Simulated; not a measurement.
**Angle-resolved view of trilayer T-PtSe2**

Wanted: the bands by layer, the work function or ionisation potential, and valence spectra of trilayer T-PtSe2.

Program: an electronic-structure code. Level of theory: DFT, PBEsol, plane-wave PAW, default files, scalar-relativistic, in the first sound run; inputs show where later runs differ. Results are calculated unless marked as measured.

This is a report of a sequence of runs, with most program output left out.

The database entry behind the starting cell has ideal inner coordinates that were not refined, so it need not match the best structure at ambient conditions.

### Step 1. The starting structure

Symmetry: P-3m1, No. 164, trigonal system. Conventional cell: a = 3.724 Å, b = 3.724 Å, c = 5.062 Å, α = 90.00°, β = 90.00°, γ = 120.00°. Pt has 6 Se at 2.49 Å nearest. Se has 3 Pt at 2.49 Å nearest. Farther neighbours and most contacts between anions are not listed.

### Step 2. The crystal that the slab is cut from

The crystal itself, as given and without relaxation, is the reference for what the surface changes.

The input, input.yaml:

```yaml
crystal:
  lattice:
    - [3.724, 0.0, 0.0]
    - [-1.862, 3.2250786037, 0.0]
    - [0.0, 0.0, 5.062]
  atoms:
    - { symbol: Pt, position: [0.0, 0.0, 0.0] }
    - { symbol: Se, position: [0.6666666667, 0.3333333333, 0.75] }
    - { symbol: Se, position: [0.3333333333, 0.6666666667, 0.25] }
kpoints:
  mp_grid: { grid: [12, 12, 6] }
scf:
  occupations: { method: fermi_dirac, width: 0.02 }
  n_extra_bands: 12
hamiltonian:
  xc: pbesol
  pseudopotentials: { kind: paw }
output:
  forces: true
  stress: true
  efg: { contact_densities: true }
  dos:
    projected: true
    de: 0.05
    e_range: [-30, 12]
    nscf_kmesh: { grid: [12, 12, 8] }
```

The run is started by

```console
$ dft run input.yaml --threads 4 --pin off --max-ram 12288MiB --backend cpu --events-out ev --progress --plain --runs-dir out
```

It took 6.6 s on 4 threads of Arm Neoverse V2, shared host; peak memory 0.59 GiB.

This step gave:

- free energy: -23233.4505 eV
- energy at zero smearing: -23233.4499 eV
- smearing term TS: 0.001238 eV
- Fermi energy: 13.22 eV
- symmetry operations: 12
- pressure: 2.134 GPa
- zero of energy: Fermi level
- share of occupied states in no projected shell: 0.0093 of the occupied states in the window
- DOS at the Fermi level: 0.2828 states/eV/cell

The DOS has structure finer than the step of the table below, so its rows give means over 1 eV, whole bins alone (the curve runs from -17.2 to 12.0 eV). Peaks (eV: height): total -13.6: 5.21, -6.2: 5.12, -4.5: 4.74, -3.5: 7.12; Se 4p -6.2: 2.18, -5.7: 2.00, -1.9: 2.13, 1.5: 2.23; Pt 5d -6.2: 2.79, -4.5: 2.91, -3.5: 5.66, 1.5: 0.840; Pt 6s -7.0: 0.334, -5.7: 0.207, -3.4: 0.336, 4.6: 0.775; Se 4s -13.6: 4.59.

* holds the states left over by the projection beside any projected weight of its own. DOS against E, zero at the Fermi level; means over each step; values in states/eV/cell:

```csv
E (eV),total,Se 4p,Pt 5d,Pt 6s,Se 4s,Pt 6p*
-16,0.0516,0.00101,2.6e-4,0.0166,0.0336,2.0e-5
-15,0.718,0.0356,0.00881,0.159,0.513,0.00122
-14,2.66,0.0750,0.202,0.0872,2.29,0.00569
-13,0.567,0.00863,0.0464,0.00165,0.508,9.3e-4
-12,0,0,0,0,0,0
-11,0,0,0,0,0,0
-10,0,0,0,0,0,0
-9,0,0,0,0,0,0
-8,0.0823,0.0481,0.0190,0.0131,0.00160,5.1e-4
-7,1.99,1.10,0.641,0.184,0.0474,0.0150
-6,3.76,1.68,1.85,0.0999,0.100,0.0308
-5,2.71,1.03,1.49,0.0613,0.0996,0.0301
-4,2.47,0.606,1.76,0.0430,0.0378,0.0253
-3,3.10,1.20,1.69,0.0947,0.0673,0.0446
-2,2.56,1.65,0.794,0.0172,0.0447,0.0551
-1,1.13,0.873,0.201,0.00666,0.0202,0.0303
0,0.752,0.471,0.218,0.00422,0.0365,0.0219
1,2.16,1.38,0.617,0.0173,0.0568,0.0868
2,1.28,0.888,0.330,0.00631,0.0171,0.0394
3,4.1e-5,0,0,0,0,4.0e-5
4,0.570,0.132,0.0112,0.185,0.0134,0.228
5,1.68,0.339,0.0258,0.459,0.0456,0.814
6,1.31,0.116,0.0116,0.196,0.0255,0.964
7,1.46,0.0402,0.00810,0.0624,0.00774,1.35
8,2.22,0.0552,0.0107,0.0586,0.00715,2.09
9,2.04,0.0575,0.00885,0.0686,0.00513,1.90
10,2.21,0.0427,0.00924,0.0561,0.00375,2.10
11,1.68,0.0166,0.00625,0.0240,0.00171,1.63
```

The spectra weight each projected shell by its atomic cross section (Dirac–Hartree–Slater) and angular factor, for linear light with the analyser at 54.7° from the polarisation. Broadening, on top of any smearing of the DOS itself: a Gaussian of 0.45 eV and a Lorentzian of 0.2 eV plus 0.08 times the binding energy (full widths), Fermi edge at 300 K. Curves are cut 10 eV under the photon energy, above any shell that the free atom's threshold puts out of reach, or at the lower edge of the window: 11.2 eV at 21.2 eV, 17.2 eV at 150 eV, 17.2 eV at 1486.7 eV, 17.2 eV at 2984.3 eV and 17.2 eV at 9251.7 eV. Dipole terms alone, which is rough above 3 keV; no background, satellites or final-state effects.

How the area divides among the shells (%):

```
shell  21.2 eV  150 eV  1486.7 eV  2984.3 eV  9251.7 eV
Pt 6s      0.1     0.9        0.7        1.0        2.5
Pt 5d     64.1    37.5       65.6       67.0       58.2
Se 4s      0.0    27.9       13.7       15.8       26.8
Se 4p     35.7    33.7       19.9       16.1       12.3
```

The DOS rests on a finite mesh, so a small value at the Fermi level is uncertain. At the Fermi level the DOS is 0.28 states/eV a cell, and on the broadened curves Se 4p holds 70 % of the total there.

### Step 3. Relaxation

System of this step: PtSe2. The cell holds 9 atoms: 6 Se and 3 Pt. Cell: a = 3.724 Å, b = 3.724 Å, c = 27.655 Å, α = 90.0°, β = 90.0°, γ = 120.0°. It derives from PtSe2. How the cell was made: sheets cut from a layered crystal; 3 sheets. Regions: L1, 1 atom (1 Se); L2, 1 atom (1 Pt); L3, 1 atom (1 Se); mid, 3 atoms (2 Se and 1 Pt); rest, 3 atoms (2 Se and 1 Pt). Vacuum lies along c.

The cut or typed positions aren't at rest, and spectra shift with geometry, so the relaxation comes first. A dispersion term is on, which sets the spacing of the sheets.

The input, input.yaml:

```yaml
crystal:
  lattice:
    - [3.724, 0.0, 0.0]
    - [-1.862, 3.225078604, 0.0]
    - [0.0, 0.0, 27.655]
  atoms:
    - { symbol: Se, position: [0.333333333, 0.666666667, 0.728801302] }
    - { symbol: Pt, position: [0.0, 0.0, 0.683041041] }
    - { symbol: Se, position: [0.666666667, 0.333333333, 0.637280781] }
    - { symbol: Se, position: [0.333333333, 0.666666667, 0.54576026] }
    - { symbol: Pt, position: [0.0, 0.0, 0.5] }
    - { symbol: Se, position: [0.666666667, 0.333333333, 0.45423974] }
    - { symbol: Se, position: [0.333333333, 0.666666667, 0.362719219] }
    - { symbol: Pt, position: [0.0, 0.0, 0.316958959] }
    - { symbol: Se, position: [0.666666667, 0.333333333, 0.271198698] }
kpoints:
  mp_grid: { grid: [6, 6, 1] }
scf:
  occupations: { method: fermi_dirac, width: 0.02 }
  n_extra_bands: 9
hamiltonian:
  xc: pbesol
  pseudopotentials: { kind: paw }
  dispersion: d3bj
output:
  forces: true
  write_potential: true
  volumetric_format: []
relax:
  f_tol: 0.03
  max_steps: 45
```

Wall time 11 s (4 threads); peak memory 1 GiB.

The steps of the relaxation:

```csv
step,energy less that of the first step (eV),largest force component (eV/Å)
1,0.0000,0.3014
2,-0.0857,0.2785
3,-0.1439,0.1054
4,-0.1463,0.0078
5,-0.1463,0.0078
```

Forces are held to the 12 operations that the run works with; a distortion that breaks them can't arise in this run.

The atoms that moved most (Å):

```
atom     dx     dy      dz  length
 Pt8  0.000  0.000   0.383   0.383
 Pt2  0.000  0.000  -0.383   0.383
 Se3  0.000  0.000  -0.377   0.377
 Se7  0.000  0.000   0.377   0.377
 Se9  0.000  0.000   0.355   0.355
 Se1  0.000  0.000  -0.355   0.355
```

Numbers from this step:

- free energy: -69703.5942 eV
- energy at zero smearing: -69703.5925 eV
- smearing term TS: 0.003386 eV
- Fermi energy: 5.227 eV
- work function, upper face: 4.614 eV
- work function, lower face: 4.614 eV

The relaxation ends 16 meV an atom lower, with a largest force component of 0.0078 eV/Å.

### Step 4. Layer-resolved bands, DOS and potential

The main run: bands along the zone's path, each state's share in the top and middle regions, the DOS and the planar potential.

The input, input.yaml:

```yaml
crystal:
  lattice:
    - [3.7240000002, 0.0, 0.0]
    - [-1.8620000001, 3.2250786038, 0.0]
    - [0.0, 0.0, 27.655]
  atoms:
    - { symbol: Se, position: [0.3333333333, 0.6666666667, 0.7159644543] }
    - { symbol: Pt, position: [0.0, 0.0, 0.6691870179] }
    - { symbol: Se, position: [0.6666666667, 0.3333333333, 0.6236413214] }
    - { symbol: Se, position: [0.3333333333, 0.6666666667, 0.5457047857] }
    - { symbol: Pt, position: [0.0, 0.0, 0.5] }
    - { symbol: Se, position: [0.6666666667, 0.3333333333, 0.4542952143] }
    - { symbol: Se, position: [0.3333333333, 0.6666666667, 0.3763586786] }
    - { symbol: Pt, position: [0.0, 0.0, 0.3308129821] }
    - { symbol: Se, position: [0.6666666667, 0.3333333333, 0.2840355457] }
kpoints:
  mp_grid: { grid: [12, 12, 1] }
scf:
  occupations: { method: fermi_dirac, width: 0.02 }
  n_extra_bands: 11
hamiltonian:
  xc: pbesol
  pseudopotentials: { kind: paw }
output:
  forces: true
  write_potential: true
  volumetric_format: []
  efg: { contact_densities: true }
  dos:
    projected: true
    de: 0.05
    e_range: [-30, 12]
    method: { smearing: { sigma: 0.12, scheme: gaussian } }
  eigenstates:
    kpoints:
      - [0.33333333, 0.33333333, 0.0]
      - [0.31666667, 0.31666667, 0.0]
      - [0.3, 0.3, 0.0]
      - [0.28333333, 0.28333333, 0.0]
      - [0.26666667, 0.26666667, 0.0]
      - [0.25, 0.25, 0.0]
      # [... 40 more points ...]
      - [0.36666667, 0.26666667, 0.0]
      - [0.35, 0.3, 0.0]
    e_range: [-8.0, 6.0]
    unfold:
      supercell_matrix: [[1, 0, 0], [0, 1, 0], [0, 0, 1]]
      layers:
        axis: 3
        edges: [0.139396, 0.415326, 0.415426, 0.584573, 0.584673, 0.860603]
```

Run time: 24 s. Hardware: 4 threads; peak memory 1.5 GiB; 93 s of CPU time.

Numbers from this step:

```yaml
free_energy: -69700.1812 eV
energy_at_zero_smearing: -69700.1789 eV
smearing_term_ts: 0.004634 eV
fermi_energy: 5.200 eV
share_of_occupied_states_in_no_projected_shell: 0.0097 of the occupied states in the window
dos_at_the_fermi_level: 3.339 states/eV/cell
work_function_upper_face: 4.639 eV
work_function_lower_face: 4.639 eV
```

A(k,E), total over k along the path and E. Zero: Fermi level.

Ten even steps from '0' (0.1 eV⁻¹) to '9' (13.5 eV⁻¹), each cell a mean:
```
111100000232123321122222221111
000000000012221000000111000000
000000000000100000000000000000
000000000000000000000000000000
221111110023331111111110121122
000111113422223222212233211100
222222221222122332222112122122
111223211000110001001100011221
110000000220001110100000000001
000001122001110111110000000000
001111234445544444310111000000
321113443222222234432100122222
543333210112222101244211222345
112332101232123310013555322311
445433332100000023333479986534
220000001357676422223433332122
765433446310001243333211123557
002343221110000111212222223310
123334432101110123332233333321
543224455666666655542222322235
433443222222222221222100001134
111000000001110000011222223311
```
Columns: k along the path (Å⁻¹) from 0 to 2.66; rows upwards: E (eV) from -7.7 to 4.47.

A(k,E), top over k along the path and E. Zero: Fermi level.

Ten even steps from '_' (0.0 eV⁻¹) to '@' (4.5 eV⁻¹), each cell a mean:
```
______..__________::--::::::----::....::::::::::::::....____
____________________..::::::..____________........__________
____________________________________________________________
____________________________________________________________
..............______::--==--..................__............
______....____..--==----::::----::::::::::--------::....____
::::::::--::::::::::........::--::::::::::::......::--::::::
........::::::....________________..____....________..::::..
....______________....______......__..____________________..
__________........____......__..........____________________
____........::==**++********++++**==--..__....______________
--::::::..--====::::..::..::....::======::..____....::::::--
++==--------::..__....------::..__..::====--::..::--::--==++
__..::--::..____..::::......::--::____..--++****--::::::..__
++++++==--------::______________..--------==##@@@@%%**++==++
....____________..==**##**##**++--::::----==--::----........
##**++++====++++**::__________::==--::::::::......::--++**##
____..--==--::::....__________....::::..::------------::..__
..::----======::::..____....__..::::====----------::::--::..
++==--::::====****####%%%%%%%%##****++==::::....::::::--==++
--------==::..........................::::..__________..----
________________________________________..::::::::----::____
```
Columns: k along the path (Å⁻¹) from 0 to 2.66; rows upwards: E (eV) from -7.7 to 4.47.

A(k,E), middle over k along the path and E. Zero: Fermi level.

Ten even steps from '_' (0.0 eV⁻¹) to '@' (4.7 eV⁻¹), each cell a mean:
```
........__________....______..::..........::::..............
____________________....__....______________________________
______________________......________________________________
____________________________________________________________
----::::..::::..____::::::::........::............::....::--
______........::====..........::::......................____
..__________........::--::--------::::::....::::::....______
....::::::--..________......______........::..__....::::::..
..________________::::______::....__..____________________..
__________....::::____......__..........____________________
____..______..::......::::::....::::::____......____________
::..__....------============----++++::::..______..::::....::
++==------::::::..................::====--::......____::==++
..::::------..____::----::----::______..--++--::::------::..
..::++======------..__________..----------==##@@@@##++==....
----______________::==##**##++--........--==++====--::::==--
##++------::----**==::______::==++========--......::::--++##
__..----==--::::......______..........__....______..::--::__
____::::::--==--....__......__..::--::::....::::--====--____
----::::::::----------::::::------==++==--==----==::..::----
====--==++++--------====++++====--::::::::..________::::==++
::::::..__________......::......__....::::::........--==::::
```
Columns: k along the path (Å⁻¹) from 0 to 2.66; rows upwards: E (eV) from -7.7 to 4.47.

Peaks of A(k,E) at the labelled points: for each region the eleven nearest the zero at most, each over 6 % of that point's highest, and the highest may be left out; weight and spread sum the levels within three half widths or 0.3 eV, so near peaks share levels. Peaks of the spectral function, the first 40 of 99 rows:

```
point  weight on  E (eV)  A (1/eV)  weight near the peak  rms spread of levels (eV)
    K      total   -4.48     9.529                     5                      0.069
    K      total   -3.98     7.316                     3                      0.102
    K      total   -3.78     12.91                     3                      0.102
    K      total    -3.4     6.764                     1                          0
    K      total   -2.64     16.38                     3                      0.025
    K      total    -2.3     13.42                     2                          0
    K      total   -1.92     12.66                     2                          0
    K      total    0.06     12.69                     2                          0
    K      total    0.96     12.81                     2                          0
    K      total    1.98     12.53                     2                          0
    K      total    4.12     6.352                     1                          0
    K        top   -4.48     2.773                 1.806                      0.065
    K        top   -3.98     1.022                 1.075                       0.06
    K        top   -3.76     6.176                 1.075                       0.06
    K        top    -3.4     2.677                 0.398                          0
    K        top   -2.64     3.777                   0.7                      0.026
    K        top    -2.3     5.714                 0.867                          0
    K        top   -1.92     4.522                 0.713                          0
    K        top    0.06     4.148                 0.653                          0
    K        top    0.96     5.361                 0.838                          0
    K        top    1.98     3.285                 0.524                          0
    K        top    4.12     1.718                  0.27                          0
    K     middle    -4.6     5.933                 2.446                      0.131
    K     middle   -4.48      3.98                 1.386                      0.069
    K     middle   -3.98     5.272                 0.851                       0.04
    K     middle    -3.4     1.409                 0.205                          0
    K     middle   -2.64     8.824                 1.599                      0.024
    K     middle    -2.3     1.989                 0.266                          0
    K     middle   -1.92     3.618                 0.573                          0
    K     middle    0.06     4.387                 0.693                          0
    K     middle    0.96     2.088                 0.323                          0
    K     middle    1.98     5.952                 0.953                          0
    K     middle    4.12     2.912                  0.46                          0
    Γ      total   -2.88     7.081                     2                      0.074
    Γ      total   -2.72     7.176                     2                      0.074
    Γ      total   -2.26     11.33                     2                       0.02
    Γ      total   -1.84        13                     2                          0
    Γ      total    -1.4     13.35                     4                      0.121
    Γ      total   -1.16     14.17                     5                      0.147
    Γ      total   -1.04     8.465                     3                       0.06
```

The DOS has structure finer than the step of the table below, so its rows give means over 1 eV, whole bins alone (the curve runs from -17.9 to 4.22 eV). Peaks (eV: height): total -13.6: 12.2, -6.2: 12.9, -4.7: 13.8, -3.5: 17.2; Se 4p -6.2: 5.32, -1.6: 5.23, 0.7: 5.67, 1.7: 4.98; Pt 5d -6.2: 6.99, -4.6: 8.15, -3.5: 12.9, 0.7: 2.68; Se 4s -13.9: 7.80, -13.6: 10.8; Pt 6s -15.2: 0.473, -7.2: 0.689, -3.5: 0.795.

* holds the states left over by the projection beside any projected weight of its own. The DOS by E, zero at the Fermi level; means over each step; values in states/eV/cell:

```
E (eV)   total    Se 4p    Pt 5d   Se 4s    Pt 6s   Pt 6p*
   -17       0        0        0       0        0        0
   -16   0.561   0.0185  0.00314   0.386    0.152   5.0e-4
   -15    2.48    0.136   0.0657    1.88    0.388  0.00480
   -14    7.14    0.225    0.542    6.11    0.234   0.0148
   -13    1.82   0.0339    0.144    1.63  0.00788  0.00313
   -12       0        0        0       0        0        0
   -11       0        0        0       0        0        0
   -10       0        0        0       0        0        0
    -9       0        0        0       0        0        0
    -8   0.907    0.547    0.199  0.0195    0.136  0.00575
    -7    6.64     3.79     2.21   0.135    0.449   0.0487
    -6    9.85     4.24     4.96   0.281    0.276   0.0852
    -5    8.68     3.21     4.83   0.322    0.215   0.0989
    -4    8.17     1.87     5.91   0.132    0.182   0.0843
    -3    8.51     3.44     4.48   0.203    0.250    0.131
    -2    7.61     4.99     2.28   0.126   0.0487    0.170
    -1    3.21     2.53    0.519  0.0475   0.0177   0.0933
     0    2.46     1.45    0.791   0.138   0.0137   0.0697
     1    6.03     3.87     1.70   0.165   0.0657    0.231
     2    3.94     2.76    0.957  0.0490   0.0287    0.141
     3  0.0201  0.00184   6.1e-4  1.4e-4   2.5e-4   0.0172
```

Sums over each group's atoms; a table of it gives point samples, which can step over narrow peaks. DOS of the group against E, zero at the Fermi level; 7 of 14 lines; values in states/eV:

| E (eV) | other layers: Se 4p | middle: Se 4p | middle: Pt 5d | layer 2: Pt 5d | other layers: Pt 5d | layer 1: Se 4p | layer 3: Se 4p |
| --- | --- | --- | --- | --- | --- | --- | --- |
| -17 | 0 | 0 | 0 | 0 | 0 | 0 | 0 |
| -16 | 0.00360 | 0.00483 | 0.00134 | 4.3e-4 | 4.3e-4 | 0.00157 | 0.00202 |
| -15 | 0.0389 | 0.0602 | 0.0220 | 0.0118 | 0.0118 | 0.0132 | 0.0257 |
| -14 | 0.0952 | 0.0809 | 0.239 | 0.139 | 0.139 | 0.0258 | 0.0694 |
| -13 | 0.00679 | 0.00381 | 0.0216 | 0.0145 | 0.0145 | 0.00163 | 0.00516 |
| -12 | 0 | 0 | 0 | 0 | 0 | 0 | 0 |
| -11 | 0 | 0 | 0 | 0 | 0 | 0 | 0 |
| -10 | 0 | 0 | 0 | 0 | 0 | 0 | 0 |
| -9 | 0 | 0 | 0 | 0 | 0 | 0 | 0 |
| -8 | 0.0432 | 0.200 | 0.0741 | 0.0148 | 0.0148 | 0.0119 | 0.0312 |
| -7 | 1.25 | 1.85 | 1.07 | 0.625 | 0.625 | 0.270 | 0.983 |
| -6 | 1.65 | 1.41 | 1.60 | 2.15 | 2.15 | 0.897 | 0.751 |
| -5 | 1.01 | 0.879 | 1.28 | 1.42 | 1.42 | 0.688 | 0.321 |
| -4 | 0.351 | 0.380 | 0.709 | 0.789 | 0.789 | 0.158 | 0.193 |
| -3 | 0.920 | 1.11 | 0.959 | 0.770 | 0.770 | 0.482 | 0.438 |
| -2 | 1.66 | 1.82 | 0.943 | 0.775 | 0.775 | 0.890 | 0.772 |
| -1 | 0.588 | 0.638 | 0.131 | 0.125 | 0.125 | 0.369 | 0.219 |
| 0 | 0.507 | 0.668 | 0.415 | 0.301 | 0.301 | 0.360 | 0.147 |
| 1 | 1.54 | 0.621 | 0.232 | 0.702 | 0.702 | 0.781 | 0.762 |
| 2 | 0.909 | 1.69 | 0.572 | 0.299 | 0.299 | 0.333 | 0.576 |
| 3 | 1.4e-5 | 1.4e-5 | 0 | 4.9e-6 | 4.9e-6 | 0 | 1.4e-5 |
| 4 | 0.141 | 0.0918 | 0.00757 | 0.0106 | 0.0106 | 0.0767 | 0.0647 |

(Continued in part 2 of 2.)

[Logs are printed without paths, hosts, clocks, repeated set-up lines and the standing remarks that a program may print on its own settings, such as how far it seeks lower states.]

[Hosts, paths, dates, database ids (printed as entryN), source tags and the programs' standing remarks are cut or masked in the printed files.]

[Maps of the electrostatic potential energy from the program leave out the sawtooth potential of an applied field or a dipole correction, so their vacuum need not be flat; work functions include it.]
